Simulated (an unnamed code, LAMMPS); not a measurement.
# Relaxing aqueous Cs+ and Br-, 9.9 mol of salt per kg of water, from a frame at 300 K (225 atoms)

Wanted: the relaxed structure of aqueous Cs+ and Br-, 9.9 mol of salt per kg of water, from a frame at 300 K (225 atoms) and its electronic structure.

Main program and level: unnamed code; Kohn-Sham DFT, PBE+D4, PAW (set soft_2), plane waves.

### 1. Set-up

The cell holds 225 atoms: 67 O, 134 H, 12 Cs and 12 Br. Its edges and angles: a = 14.303 Å, b = 14.303 Å, c = 14.303 Å, α = 90.0°, β = 90.0°, γ = 90.0°. 67 H2O, 12 Cs+, 12 Br- placed at random, at 2.13 g/cm³; overlaps pushed apart, then 10 ps at 420 K with Joung-Cheatham ions (J. Phys. Chem. B 112, 9020 (2008)); SPC/E water (Berendsen, Grigera and Straatsma, J. Phys. Chem. 91, 6269 (1987)). Snapshot after 20 ps at 300 K and fixed volume.

What the set-up can't give: The network of contacts between molecules at the start is that of the classical potential that made the cell. The concentration wasn't checked against solubility and may exceed it. Only the Γ point is sampled, in a cell whose shortest periodic width is 14 Å. Spin–orbit coupling is left out, which matters for the levels of the heavy elements.

### 2. How the cell was made

A classical potential makes the cell.

This step: classical MD, Joung-Cheatham ions (J. Phys. Chem. B 112, 9020 (2008)); SPC/E water (Berendsen, Grigera and Straatsma, J. Phys. Chem. 91, 6269 (1987)) (LAMMPS 22 Jul 2025 - Update 4).

Input file in.lmp:

```
# aqueous Cs+ and Br-, 9.9 mol of salt per kg of water
units real
atom_style full
boundary p p p
bond_style harmonic
angle_style harmonic
dihedral_style opls
improper_style harmonic
special_bonds lj 0 0 0.5 coul 0 0 0.75
read_data data.lmp
neigh_modify delay 0 every 1 check yes one 4000
comm_modify cutoff 12.0
timestep 0.5
thermo_style custom step time temp pe press density
thermo_modify norm yes
# push overlapping molecules apart
pair_style soft 2.6
pair_coeff * * 0.0
variable a equal ramp(1,60)
fix ad all adapt 1 pair soft a * * v_a
velocity all create 420 547170 mom yes dist gaussian
fix lim all nve/limit 0.03
fix lan all langevin 420 420 50 547171 zero yes
thermo 1000
run 3000 post no
unfix ad
pair_style lj/cut/coul/long 9.0
pair_modify mix arithmetic tail yes
pair_coeff 1 1 0.1553 3.1660   # O
pair_coeff 2 2 0.0000 1.0000   # H
pair_coeff 3 3 0.0899 3.6010   # Cs
pair_coeff 4 4 0.0270 4.9017   # Br
kspace_style pppm 1.0e-4
thermo 100
# [... 17 lines left out ...]
compute msd all msd com yes
thermo 5000
fix md all nvt temp 300 300 100
run 20000 post no
print "== T300: mean square displacement over the hold $(c_msd[4]:%.2f) A^2"
unfix md
uncompute msd
write_dump all custom T300.dump id type xs ys zs modify sort id
```

On the command line:

```bash
lmp -in in.lmp -log none -nocite
```

Numbers of over 12 decimals in the logs are rounded to 6 here.

Log:

```text
LAMMPS (22 Jul 2025 - Update 4)
Reading data file ...
  orthogonal box = (0 0 0) to (14.30348 14.30348 14.30348)
  225 atoms
  orthogonal box = (0 0 0) to (14.30348 14.30348 14.30348)
  134 bonds
  67 angles
   Step          Time           Temp          PotEng         Press         Density
         0   0              420            0.068971856    5696.9546      2.1340019
      1000   500            459.06549      0.65928717     16083.537      2.1340019
      2000   1000           430.09405      0.61290647     23277.133      2.1340019
      3000   1500           425.38498      0.58478511     19697.14       2.1340019
Loop on 1 MPI rank(s) for 3000 steps with 225 atoms
PPPM initialization ...
  G vector (1/distance) = 0.30162283
  grid = 9 9 9
  estimated relative force accuracy = 7.0469219e-05
   Step          Time           Temp          PotEng         Press         Density
      3000   1500           425.38498      2.0763854      135387.15      2.1340019
      3100   1550           425.38498     -11.667126      1370.5778      2.1340019
      3200   1600           425.38498     -11.934388      2832.2626      2.1340019
      3236   1618           425.38498     -11.965144      3088.1694      2.1340019
Loop on 1 MPI rank(s) for 236 steps with 225 atoms
Minimization stats:
  Stopping criterion = energy tolerance
  Energy initial, next-to-last, final =
      2.07638540866756  -11.9650415368031  -11.9651437788205
  Force two-norm initial, final = 2358.0973 5.6916673
  Iterations, force evaluations = 236 452
   Step          Time           Temp          PotEng         Press         Density
         0   0              420           -11.965144      3032.0034      2.1340019
      1000   500            397.22455     -10.568041     -992.40349      2.1340019
      2000   1000           406.50769     -10.652698     -908.71402      2.1340019
Loop on 1 MPI rank(s) for 2000 steps with 225 atoms
   Step          Time           Temp          PotEng         Press         Density
      2000   1000           579.98549     -11.161164      7359.1381      2.1340019
[... 5 lines left out ...]
Loop on 1 MPI rank(s) for 10000 steps with 225 atoms
   Step          Time           Temp          PotEng         Press         Density
[... 4 lines left out ...]
Loop on 1 MPI rank(s) for 5000 steps with 225 atoms
   Step          Time           Temp          PotEng         Press         Density
[... 2 lines left out ...]
     25000   24000          335.98965     -11.418106     -343.6935       2.1340019
     30000   29000          284.25882     -11.503099      1062.9392      2.1340019
     35000   34000          299.8168      -11.404847      3513.1052      2.1340019
     37000   36000          284.93392     -11.440884      1582.4934      2.1340019
Loop on 1 MPI rank(s) for 20000 steps with 225 atoms
== T300: mean square displacement over the hold 14.09 A^2
```

The input also reads data.lmp (atoms, bonds and types; not printed here).

### 3. Single point at the start

A single point comes first, to see the forces before anything moves.

Input file input.yaml:

```yaml
crystal:
  lattice:
    - [14.30348, 0.0, 0.0]
    - [0.0, 14.30348, 0.0]
    - [0.0, 0.0, 14.30348]
  atoms:
    - { symbol: O, position: [0.93919, 0.99778, 0.87785] }
    - { symbol: H, position: [0.93482, 0.06406, 0.89965] }
    - { symbol: H, position: [0.95913, 0.99655, 0.81085] }
    - { symbol: O, position: [0.61718, 0.45014, 0.43445] }
    - { symbol: H, position: [0.64881, 0.43718, 0.49543] }
    - { symbol: H, position: [0.55986, 0.48858, 0.44563] }
    - { symbol: O, position: [0.7685, 0.2826, 0.44469] }
    - { symbol: H, position: [0.71422, 0.27599, 0.48825] }
    - { symbol: H, position: [0.82559, 0.30007, 0.48107] }
    - { symbol: O, position: [0.81771, 0.13962, 0.69834] }
    - { symbol: H, position: [0.8761, 0.10117, 0.6987] }
    - { symbol: H, position: [0.765, 0.10168, 0.67246] }
    - { symbol: O, position: [0.80057, 0.40354, 0.89097] }
    - { symbol: H, position: [0.86768, 0.38529, 0.89817] }
    - { symbol: H, position: [0.79668, 0.46948, 0.86808] }
    - { symbol: O, position: [0.70689, 0.6891, 0.18427] }
    - { symbol: H, position: [0.69691, 0.75294, 0.15759] }
    - { symbol: H, position: [0.64499, 0.65969, 0.19811] }
    - { symbol: O, position: [0.9717, 0.0093, 0.69473] }
    - { symbol: H, position: [0.97001, 0.9567, 0.6487] }
    - { symbol: H, position: [0.03407, 0.04075, 0.69189] }
    - { symbol: O, position: [0.7225, 0.19929, 0.23907] }
    - { symbol: H, position: [0.78878, 0.21393, 0.22234] }
    - { symbol: H, position: [0.71482, 0.20211, 0.30851] }
    - { symbol: O, position: [0.89619, 0.16904, 0.94397] }
    - { symbol: H, position: [0.90208, 0.21983, 0.89628] }
    - { symbol: H, position: [0.88106, 0.19713, 0.00617] }
    - { symbol: O, position: [0.21333, 0.58501, 0.04303] }
    - { symbol: H, position: [0.15365, 0.58587, 0.00663] }
    - { symbol: H, position: [0.1989, 0.58308, 0.11141] }
    - { symbol: O, position: [0.07464, 0.62918, 0.45556] }
    - { symbol: H, position: [0.06687, 0.65777, 0.39223] }
    [... 187 atom lines left out ...]
    - { symbol: Br, position: [0.28065, 0.11926, 0.35016] }
    - { symbol: Br, position: [0.54851, 0.24512, 0.00737] }
    - { symbol: Br, position: [0.62168, 0.03878, 0.62813] }
    - { symbol: Br, position: [0.42298, 0.31708, 0.65622] }
    - { symbol: Br, position: [0.49606, 0.91055, 0.09236] }
    - { symbol: Br, position: [0.91148, 0.30532, 0.14564] }
kpoints:
  mp_grid: { grid: [1, 1, 1] }
hamiltonian:
  xc: pbe
  dispersion: d4
scf:
  occupations: { method: fixed }
output:
  forces: true
  stress: true
  populations: intrinsic
  dos:
    method: { smearing: { sigma: 0.1 } }
    de: 0.1
    projected: { site_lists: { Br: [Br], Cs: [Cs], H: [H], O: [O] } }
  eigenvalues: true
```

On the command line:

```bash
dft run input.yaml --threads 4 --pin off --max-ram 8192MiB --backend cpu --events-out ev --progress --plain --runs-dir out
```

Log:

```text
Engine: dft, x86_64-unknown-linux-gnu
Pseudopotentials: kind: paw
Pseudopotential: O, paw, valence charge 6, recommended cutoff 420 eV (normal), O.paw
Pseudopotential: H, paw, valence charge 1, recommended cutoff 420 eV (normal), H.paw
Pseudopotential: Cs, paw, valence charge 9, recommended cutoff 420 eV (normal), Cs.paw
Pseudopotential: Br, paw, valence charge 7, recommended cutoff 420 eV (normal), Br.paw
[... 5 lines on functional and potentials left out ...]
Crystal: 225 atoms, lattice volume = 2926.342 Å³
Basis set: ecut = 420 eV, 57363 PW (Γ), exchange–correlation on 192×192×192 points (8 copies of the dense FFT grid, shifted against one another)
Bands: 589, of which v1, the nominal top of the filled ones, is band 364 counted from 1 (363 counted from 0)
Symmetry: 1 space group operations
Space group: P1 (ITA 1), of the structure as read, at distance tolerance 1.4e-4 Å
k-points: 1
[... 9 lines on functional and potentials left out ...]
Initial density: superposition of atomic densities (neutral atoms: chi_scale 0, normalization atom), corrected by the library's trained network
Initial wavefunctions: pseudopotential atomic-orbital guess
Functional: x = pbe(κ = 0.804, μ = 0.219515), c = pbe(β = 0.066725)
SCF iter   1: F=—  HF=-141668.932432 eV  |F-HF|=—  |Δ(HF+E_count)|=         —  Δρ=2.52e-3  dr2=2.74e-1  ethr=1.77e-3  ⟨swp⟩=6.0  Hψ=2142  notcnv=0  defer=223
preconditioner: auto → Resta (q_TF=auto, 2.164 Å⁻¹)  ε∞=2.3  [insulator: Δε(μ)=3.708 eV  Ē_g=16.253 eV  n_scr=484 (ndim 8)  ℏωp=18.5 eV  f_vac=0.191  ε∞_Penn≈2.3]
SCF iter   2: F=—  HF=-141668.818742 eV  |F-HF|=—  |Δ(HF+E_count)|=   1.14e-1  Δρ=1.25e-3  dr2=5.43e-2  ethr=3.77e-5  ⟨swp⟩=2.0  Hψ=1044  notcnv=0  defer=223
SCF iter   3: F=—  HF=-141668.785633 eV  |F-HF|=—  |Δ(HF+E_count)|=   3.31e-2  Δρ=5.54e-4  dr2=1.34e-2  ethr=7.46e-6  ⟨swp⟩=3.0  Hψ=736  notcnv=0  defer=223
SCF iter   4: F=—  HF=-141668.782471 eV  |F-HF|=—  |Δ(HF+E_count)|=   3.16e-3  Δρ=1.80e-4  dr2=1.16e-3  ethr=1.85e-6  ⟨swp⟩=2.0  Hψ=735  notcnv=0  defer=223
SCF iter   5: F=—  HF=-141668.782690 eV  |F-HF|=—  |Δ(HF+E_count)|=   2.19e-4  Δρ=7.23e-5  dr2=1.34e-4  ethr=1.59e-7  ⟨swp⟩=2.0  Hψ=735  notcnv=0  defer=223
SCF iter   6: F=—  HF=-141668.782676 eV  |F-HF|=—  |Δ(HF+E_count)|=   1.47e-5  Δρ=3.36e-5  dr2=2.48e-5  ethr=1.84e-8  ⟨swp⟩=2.0  Hψ=732  notcnv=0  defer=218
SCF iter   7: F=—  HF=-141668.785919 eV  |F-HF|=—  |Δ(HF+E_count)|=   3.24e-3  Δρ=7.53e-6  dr2=1.51e-6  ethr=3.41e-9  ⟨swp⟩=2.0  Hψ=950  notcnv=0  defer=218
SCF iter   8: F=—  HF=-141668.785920 eV  |F-HF|=—  |Δ(HF+E_count)|=   1.47e-6  Δρ=3.96e-6  dr2=3.69e-7  ethr=2.08e-10  ⟨swp⟩=2.0  Hψ=734  notcnv=0  defer=218
SCF iter   9: F=-141668.785920 eV  HF=-141668.785920 eV  |F-HF|=5.41e-9  |Δ(HF+E_count)|=   7.48e-9  Δρ=1.07e-6  dr2=3.01e-8  ethr=1.37e-11  ⟨swp⟩=19.0  Hψ=4683  notcnv=0
WARN: dispersion: an atom stands within reach of a switch of its C6 between two reference coordination numbers of its element: through that C6 alone, e_disp changes by 0.025 eV or more while the distances to its neighbours run over a stretch of 0.05 Å that contains this geometry (sites counted from 0 in the run's list of atoms or, [...]
SCF 1 converged in 9 iterations: F = -141668.785920 eV  dr2 = 3.01e-8
  greatest PAW one-centre occupation: 0.926 electrons in one spin orbital (limit 2), on the Cs atom at site 203 (counted from 0), in its partial waves of l = 0
SCF converged after 9 iterations
Free energy (F): -141668.785920 eV
Harris-Foulkes:  -141668.785920 eV  (|F-HF|=5.41e-9)
Internal energy: -141668.785920 eV  (E = F + TS)
E sigma→0 (E₀):  -141668.785920 eV
Fermi energy:    -0.159914 eV
--- Per-component energies (eV) ---
  E_band       = -5602.048384
  E_kinetic    = 16877.667580
  E_local      = -49669.948828  (includes V_loc(G=0)·N_el)
  E_nonlocal   = 4654.608674
  E_hartree    = 18004.415386
  E_xc         = -11372.604115
  E_vxc        = -10565.222727  (∫ρ·V_xc dr)
  E_paw        = -98456.395515  (= ΣΔE_a)
  E_vpaw       = -2907.984317  (= ΣTr[D̂ρ^β])
  E_aug_tail   = 0.011473  (compensation charges beyond the density's cutoff)
  E_ewald      = -21696.177888
  E_disp       = -10.362686  (pairwise vdW)
  E_smearing   = -0.000000  (= −TS)
  E_closure    = -0.000000  (closes the sum)
  Σ components = -141668.785920   (vs F -141668.785920, Δ=0.00e0)
--- Forces (eV/Å), atoms counted from 1 ---
  atom   1  O      0.16342193    -0.12786346     0.09437361
  atom   2  H     -0.25235688    -0.24421855    -0.26576588
  atom   3  H      0.03997196     0.44840582     0.21693462
  atom   4  O     -0.24126378     0.08052953     0.59306643
  atom   5  H     -1.02811417     0.45938896    -0.85344831
  atom   6  H      1.27624250    -0.72109020     0.21328535
  atom   7  O      0.38508047    -0.19528453     0.47200789
  atom   8  H      0.54569011     0.38698540     0.00236080
  atom   9  H     -0.95867352    -0.33791479    -0.38637524
  atom  10  O      0.09535551    -0.83780403     0.20994574
  atom  11  H     -0.58567713    -0.10524485    -0.29109378
  atom  12  H      0.71841027     0.25392498     0.02574938
  atom  13  O      0.02618794     0.48517279     0.16104190
  atom  14  H     -0.75803735     0.43135265    -0.36063487
[...]
atom 224  Br     0.22746303    -0.36552730     0.11671792
  atom 225  Br     0.09217016    -0.41386363    -0.15114854
  max |Σ_I F_I| component: 6.35e-5 eV/Å
--- Stress (GPa, compression-positive) ---
       -0.755339      -0.040584      -0.436701
       -0.040584      -0.085018      -0.240361
       -0.436701      -0.240361      -0.641010
  P = ⅓ Tr σ = -0.4938 GPa (-4.938 kbar)
--- Band table (eV) ---
  k-point 0: bands = ["-20.5595", "-20.1793", "-20.1669", "-20.0718", [... 573 levels ...], "10.9029", "10.9249", "10.9414", "10.9683", "10.9950", "11.0044", "11.0212", "11.0315", "11.0410", "11.0746", "11.0881", "11.1052"]
--- intrinsic populations: 225 sites ---
  site symbol       q [e]
     0      O      6.8061
     1      H      0.6255
     2      H      0.6324
[...]
224     Br      7.5750
  spilling = 0.000000 (of n_electrons = 728.000000)
```

Run time: 42 s. Hardware: 4 threads of Intel Xeon Platinum 8488C (Sapphire Rapids), shared host; peak memory 4.5 GiB; 2.7 min of CPU time.

The program notes that the dispersion model switches parameters near this geometry.

Numbers from this run:

```yaml
free_energy: -141668.7859 eV
free_energy_per_atom: -629.6390 eV/atom
scf_cycles: 9
pressure: -0.4938 GPa
r_m_s_force_component: 0.5036 eV/Å
longest_force: 1.548 eV/Å
fermi_energy: -0.1599 eV
spacing_of_highest_filled_and_lowest_empty_level: 3.744 eV
```

The r.m.s. force component of 0.50 eV/Å and the pressure of -0.49 GPa set the starting point.

Neighbours are counted within 1.21 Å (H-O), 3.73 Å (O-Cs), 4.26 Å (Br-Cs).

Length of the force by element and coordination:

```tsv
element	coordination	atoms	mean length of the force (eV/Å)	spread	least	most
Br	all	12	0.484	0.207	0.179	0.977
Br	0	1	0.481	0	0.481	0.481
Br	1	1	0.583	0	0.583	0.583
Br	2	6	0.538	0.244	0.179	0.977
Br	3	3	0.311	0.0958	0.235	0.446
Br	5	1	0.584	0	0.584	0.584
Cs	all	12	0.471	0.200	0.119	0.759
Cs	5	1	0.119	0	0.119	0.119
Cs	6	2	0.575	0.184	0.391	0.759
Cs	7	4	0.373	0.0926	0.263	0.482
Cs	8	2	0.671	0.0204	0.651	0.692
Cs	9	3	0.516	0.187	0.286	0.744
H	all	134	0.911	0.311	0.0917	1.55
O	all	67	0.707	0.322	0.144	1.47
O	2	21	0.624	0.284	0.145	1.28
O	3	31	0.737	0.329	0.144	1.43
O	4	15	0.762	0.332	0.354	1.47
```

(Part 1 of 3 ends here.)

[Logs are printed without paths, hosts, clocks, repeated set-up lines and the standing remarks that a program may print on its own settings, such as how far it seeks lower states.]

[Hosts, paths, dates, database ids (printed as entryN), source tags and the programs' standing remarks are cut or masked in the printed files.]
